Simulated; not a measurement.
# V_O in In2O3 (R-3c), charge +1

Aim: the structure, spin and electronic states of V_O in In2O3 (R-3c) with charge +1. The model is a cell of 80 host atoms with 1 O taken out.

Main program and level: unnamed code; plane-wave PAW DFT, r2SCAN and PBEsol; relaxation and single points of a defect supercell at fixed charge in a uniform background.

Report form: the programs' logs are mostly left out.

## (1) Set-up

The cell holds 79 atoms: 32 In and 47 O. Its edges and angles: a = 11.607 Å, b = 11.607 Å, c = 11.607 Å, α = 56.7°, β = 56.7°, γ = 56.7°. It derives from In2O3 (space group R-3c). Nearest the centre at fractional (0.523, 0.375, 0.727): In73 at 2.13 Å, In53 at 2.13 Å, In12 at 2.26 Å, In11 at 2.26 Å, O6 at 2.83 Å, O37 at 2.83 Å, O38 at 2.95 Å, O18 at 2.95 Å. The cell carries charge +1.

Structure file:

The host's dielectric constants go in as inputs: (5.22, 5.22, 4.98) for the electrons alone, (12.14, 12.14, 15.15) with the ions, computed on the host (DFPT, PBEsol, on the r2SCAN cell), and a cell off the functional's own equilibrium shifts the ionic part.

The cell's shortest repeat is 11.0 Å.

The total moment is held at 1 μB.

## (2) Relaxing the atoms, r2SCAN

Random displacements of about 0.05 Å break the site symmetry at the start, so that the relaxation can reach a distorted minimum if there is one. Forces are taken at one point at (¼, ¼, ¼). The cell holds 1 electron fewer than the neutral one, with a uniform background that keeps it neutral on the whole. The electron count is odd, so at least one spin is unpaired; this run locks the moment at 1 μB.

File qp1_M1.relax/input.yaml:

```yaml
crystal:
  lattice:
    - [2.75434774, 1.59022343, 4.85449674]
    - [-2.75434774, 1.59022343, 4.85449674]
    - [0.0, -3.1804468, 4.85449676]
  atoms:
    - { symbol: In, position: [0.64293421, 0.64293421, 0.64293421] }
    - { symbol: In, position: [0.85706579, 0.85706579, 0.85706579] }
    - { symbol: In, position: [0.35706579, 0.35706579, 0.35706579] }
    - { symbol: In, position: [0.14293421, 0.14293421, 0.14293421] }
    - { symbol: O, position: [0.04658888, 0.75, 0.45341112] }
    - { symbol: O, position: [0.75, 0.45341112, 0.04658888] }
    - { symbol: O, position: [0.45341112, 0.04658888, 0.75] }
    - { symbol: O, position: [0.95341112, 0.25, 0.54658888] }
    - { symbol: O, position: [0.54658888, 0.95341112, 0.25] }
    - { symbol: O, position: [0.25, 0.54658888, 0.95341112] }
  supercell: [2, 2, 2]
  defects: [{ vacancy: 54 }]
total_charge: 1
basis:
  ecutwfc: 500
  xc_grid: 2
hamiltonian:
  xc: r2scan
  pseudopotentials: { kind: paw, paw: { folder: soft_1 } }
kpoints:
  mp_grid: { grid: [1, 1, 1], shift: [0.25, 0.25, 0.25] }
magnetization:
  spin_polarized: true
  initial_magnetization: 1
  spin_locking: { lock_magnetization: hard }
scf:
  occupations: { method: fixed }
  max_iter: 80
output:
  forces: true
  charged_corrections:
    epsilon: [5.22, 5.22, 4.98]
    static_epsilon: [12.14, 12.14, 15.15]
relax:
  f_tol: 0.02
  max_steps: 80
  random_displacement: { amplitude: 0.05, seed: 4425 }
checkpoint:
  write: "../qp1_M1.relax.run"
  compress: false
  write_wavefunctions: true
  write_every: 100000
```

The run is started by

```bash
$ dft run input.yaml --threads 8 --pin off --max-ram 15073MiB --backend cpu --events-out ev --progress --plain --runs-dir out
```

Wall time 3.7 min (8 threads of Arm Neoverse V2, shared host); peak memory 6.7 GiB; 28 min of CPU time.

The steps of the relaxation:

| step | energy less that of the first step (eV) | largest force component (eV/Å) |
| --- | --- | --- |
| 1 | 0.0000 | 1.6098 |
| 2 | -1.4182 | 0.6463 |
| 3 | -1.7883 | 0.0797 |
| 4 | -1.7939 | 0.0111 |

The atoms that moved most (Å, from the sites as typed, ahead of the random displacement, the mean shift of all atoms taken out):

| atom | dx | dy | dz | length |
| --- | --- | --- | --- | --- |
| In53 | 0.125 | 0.009 | -0.085 | 0.152 |
| In73 | -0.054 | 0.112 | 0.085 | 0.151 |
| In11 | -0.046 | -0.092 | -0.093 | 0.139 |
| In12 | -0.056 | -0.085 | 0.093 | 0.138 |
| O37 | 0.083 | 0.041 | 0.017 | 0.095 |
| O6 | -0.006 | 0.092 | -0.017 | 0.094 |
| O59 | -0.019 | 0.047 | -0.064 | 0.081 |
| O19 | 0.050 | 0.007 | 0.063 | 0.081 |

The largest force component ends at 0.0111 eV/Å, within the tolerance of 0.02 eV/Å. The energy fell by 1.79 eV, counted from the randomly displaced start.

The atoms nearest to the centre after the run:

| atom | distance (Å) |
| --- | --- |
| In73 | 2.267 |
| In53 | 2.287 |
| In12 | 2.395 |
| In11 | 2.405 |
| O37 | 2.736 |
| O6 | 2.746 |
| O38 | 2.883 |
| O18 | 2.904 |

## (3) Single point on the relaxed structure

The relaxed structure is kept and the sampling changed to a 2×2×2 shifted mesh. This run also reports how far each state near the gap is spread, and the spin density at the nuclei.

The sampling is now a 2×2×2 shifted mesh.

File qp1_M1.point/input.yaml:

```yaml
crystal:
  checkpoint: "../qp1_M1.relax.run"
  host: checkpoint
total_charge: 1
basis:
  ecutwfc: 500
  xc_grid: 2
hamiltonian:
  xc: r2scan
  pseudopotentials: { kind: paw, paw: { folder: soft_1 } }
kpoints:
  mp_grid: { grid: [2, 2, 2], shift: [0.5, 0.5, 0.5] }
magnetization:
  spin_polarized: true
  initial_magnetization: 1
  spin_locking: { lock_magnetization: hard }
scf:
  occupations: { method: fermi_dirac, width: 0.01 }
  max_iter: 80
output:
  forces: true
  eigenvalues: true
  charged_corrections:
    epsilon: [5.22, 5.22, 4.98]
    static_epsilon: [12.14, 12.14, 15.15]
    defect_position: [0.523294, 0.375, 0.726706]
  eigenstates: { localisation: true }
  populations: true
  efg: {}
checkpoint:
  read: "../qp1_M1.relax.run"
  write: "../qp1_M1.point.run"
  compress: false
  write_wavefunctions: false
  write_every: 100000
```

It took 4.8 min on 8 threads; peak memory 11 GiB.

Under r2SCAN at a 2×2×2 shifted mesh the largest force component on this structure is 0.44 eV/Å, so it isn't at rest in these settings.

From eigenstates.tsv, first k-point; energies on the run's zero. The participation number counts the atoms that a state is spread over, of 79; bands count from 0.

| spin | band | energy (eV) | occupation | participation | largest share on | share |
| --- | --- | --- | --- | --- | --- | --- |
| down | 342 | 8.315 | 1.00 | 43.2 | O19 | 0.04 |
| down | 343 | 8.332 | 1.00 | 41.9 | O28 | 0.04 |
| down | 344 | 8.340 | 1.00 | 43.4 | O25 | 0.05 |
| down | 345 | 8.369 | 1.00 | 36.0 | O77 | 0.05 |
| down | 346 | 8.371 | 1.00 | 48.0 | O29 | 0.03 |
| down | 347 | 8.381 | 1.00 | 36.2 | O49 | 0.05 |
| down | 348 | 10.368 | 0.00 | 62.5 | In73 | 0.05 |
| down | 349 | 11.945 | 0.00 | 30.8 | In73 | 0.10 |
| down | 350 | 12.729 | 0.00 | 51.4 | In73 | 0.06 |
| down | 351 | 13.299 | 0.00 | 19.9 | In73 | 0.14 |
| down | 352 | 13.402 | 0.00 | 32.7 | In12 | 0.08 |
| up | 343 | 8.316 | 1.00 | 41.0 | O57 | 0.05 |
| up | 344 | 8.322 | 1.00 | 42.2 | O25 | 0.05 |
| up | 345 | 8.352 | 1.00 | 45.4 | O74 | 0.04 |
| up | 346 | 8.355 | 1.00 | 34.1 | O68 | 0.06 |
| up | 347 | 8.370 | 1.00 | 35.7 | O49 | 0.05 |
| up | 348 | 10.091 | 1.00 | 36.1 | In73 | 0.09 |
| up | 349 | 11.485 | 0.00 | 33.0 | In73 | 0.10 |
| up | 350 | 12.561 | 0.00 | 67.0 | In73 | 0.04 |
| up | 351 | 13.110 | 0.00 | 15.9 | In53 | 0.16 |
| up | 352 | 13.313 | 0.00 | 28.8 | In12 | 0.09 |
| up | 353 | 13.762 | 0.00 | 56.2 | In12 | 0.04 |

Löwdin populations of the atoms near the centre, and their excess over far atoms of the same element, which can also hold differences between inequivalent host sites (the log counts sites from 0):

| atom | distance from the centre (Å) | electrons | excess |
| --- | --- | --- | --- |
| In73 | 2.27 | 11.848 | 0.112 |
| In53 | 2.29 | 11.848 | 0.112 |
| In12 | 2.40 | 11.785 | 0.049 |
| In11 | 2.40 | 11.785 | 0.049 |
| O37 | 2.74 | 6.772 | -0.008 |
| O6 | 2.75 | 6.772 | -0.008 |
| O38 | 2.88 | 6.766 | -0.013 |
| O18 | 2.90 | 6.766 | -0.013 |

The atoms' spheres hold 0.45 of the 1 μB, none over 0.03 μB.

Isotropic hyperfine couplings from the contact spin densities (Fermi contact term with core polarisation, no dipolar part), the largest:

| atom | isotope | distance from the centre (Å) | contact spin density (e/Å³) | A (MHz) |
| --- | --- | --- | --- | --- |
| In73 | 115In | 2.27 | 7.38 | 1077.5 |
| In53 | 115In | 2.29 | 7.35 | 1073.0 |
| In12 | 115In | 2.40 | 2.35 | 343.7 |
| In11 | 115In | 2.40 | 2.35 | 342.8 |
| In31 | 115In | 4.85 | 0.996 | 145.4 |
| In32 | 115In | 4.87 | 0.994 | 145.2 |
| In72 | 115In | 4.46 | 0.879 | 128.3 |
| In54 | 115In | 4.48 | 0.878 | 128.2 |
| In24 | 115In | 4.75 | 0.838 | 122.4 |
| In3 | 115In | 4.76 | 0.837 | 122.2 |

## (4) Single point, PBEsol

PBEsol on the same structure is run to see how far the result rests on the functional, though not on the errors that semilocal functionals share; the sampling changes too, to one point at (¼, ¼, ¼), so differences hold both changes.

The sampling is now one point at (¼, ¼, ¼).

File qp1_M1.pbesol/input.yaml:

```yaml
crystal:
  checkpoint: "../qp1_M1.relax.run"
  host: checkpoint
total_charge: 1
basis:
  ecutwfc: 420
  xc_grid: 2
hamiltonian:
  xc: pbesol
  pseudopotentials: { kind: paw, paw: { folder: soft_1 }, xc_functional: pbe }
kpoints:
  mp_grid: { grid: [1, 1, 1], shift: [0.25, 0.25, 0.25] }
magnetization:
  spin_polarized: true
  initial_magnetization: 1
  spin_locking: { lock_magnetization: hard }
scf:
  occupations: { method: fermi_dirac, width: 0.01 }
  max_iter: 80
output:
  forces: true
  eigenvalues: true
  charged_corrections:
    epsilon: [5.22, 5.22, 4.98]
    static_epsilon: [12.14, 12.14, 15.15]
    defect_position: [0.523294, 0.375, 0.726706]
checkpoint:
  write: "../qp1_M1.pbesol.run"
  compress: false
  write_wavefunctions: false
  write_every: 100000
```

Wall time 45 s (8 threads); peak memory 4.3 GiB.

Under PBEsol at one point at (¼, ¼, ¼) the largest force component on this structure is 0.21 eV/Å, so it isn't at rest in these settings. Filled and empty levels lie 0.10 eV apart, against 0.24 eV under r2SCAN at the same k-points.

The atoms' spheres hold 0.45 of the 1 μB, none over 0.02 μB.

From the caveats of place-levels on the r2SCAN run of this state at a 2×2×2 shifted mesh, each cut to its opening words:

- charge +1 (1 μB): it parts from the run at its places by a charge that spreads by about 2.3 Å along one vector (1.6 Å or more is wide), by its potential at epsilon [5.22, 5.22, [...]
- charge +1 (1 μB): the host's ions (past the first shell or, of a walk that freed a part, those that it held) aren't shown at rest: they stand up to 0.101 Å off their sites, 1.12 [...]
- charge +1 (1 μB): its moments are held at its close (magnetization.spin_locking), by a field of 0.125 eV a Bohr magneton, and its energy and levels are of the state that this [...]
- charge +1 (1 μB): flagged: stability check not made

## (5) Results

- charge: +1
- total moment: 1.00 μB, locked in the input
- energy gained in the first finished relaxation of this state as set up: 1.79 eV, from the randomly displaced start
- largest displacement from the ideal sites (r2SCAN): 0.15 Å
- atoms nearest to the centre (r2SCAN): In 2.27, In 2.29, In 2.40, In 2.40, O 2.74, O 2.75 Å
- states at the filling edge: highest filled above lowest empty

In words: At charge +1 the cell relaxes by 1.79 eV from its start (a figure that depends in part on that start) in its first finished relaxation; after the last one (r2SCAN) atoms stand up to 0.15 Å from the ideal sites. place-levels (r2SCAN) holds charge +1 at 1 μB, and puts (+2/+1) at 1.78 eV and (+1/0) at 1.84 eV (with band filling) (no change of the lowest state) above the valence top, with a gap of 1.80 eV. The energy fell by 1.794 eV from the randomly displaced start; against the sites as typed, In53 ends farthest off, by 0.15 Å, once the mean shift is taken out. Under r2SCAN at a 2×2×2 shifted mesh the largest force component on this structure is 0.44 eV/Å, so it isn't at rest in these settings. Against a neutral run at the same places, place-levels reads the difference in charge as wide (2.26 Å where it is widest against the cell, wide from 1.57 Å); the carrier so read can be that of either run. Under r2SCAN at a 2×2×2 shifted mesh, the highest filled level lies above the lowest empty one, over k-points or spin channels, under a smearing of 0.01 eV. Under r2SCAN the spin or a carrier reads as spread out; as far as it is, those hyperfine couplings shrink as the cell grows and aren't those of a centre alone. Limits: r2SCAN makes the gap too small and tends to spread out bound carriers; spin–orbit coupling, which can matter with heavy atoms, is left out; force components of up to 0.44 eV/Å remain in a run at the final settings.

[Logs are printed without paths, hosts, clocks, repeated set-up lines and the standing remarks that a program may print on its own settings, such as how far it seeks lower states.]

[Hosts, paths, dates, database ids (printed as entryN), source tags and the programs' standing remarks are cut or masked in the printed files.]

[A defect's name tells the site on which it was built; relaxed atoms can leave that site.]

[For some hosts the program warned that the k-mesh of the response run may be too coarse for force constants and the static dielectric constant; such warnings are not shown here.]
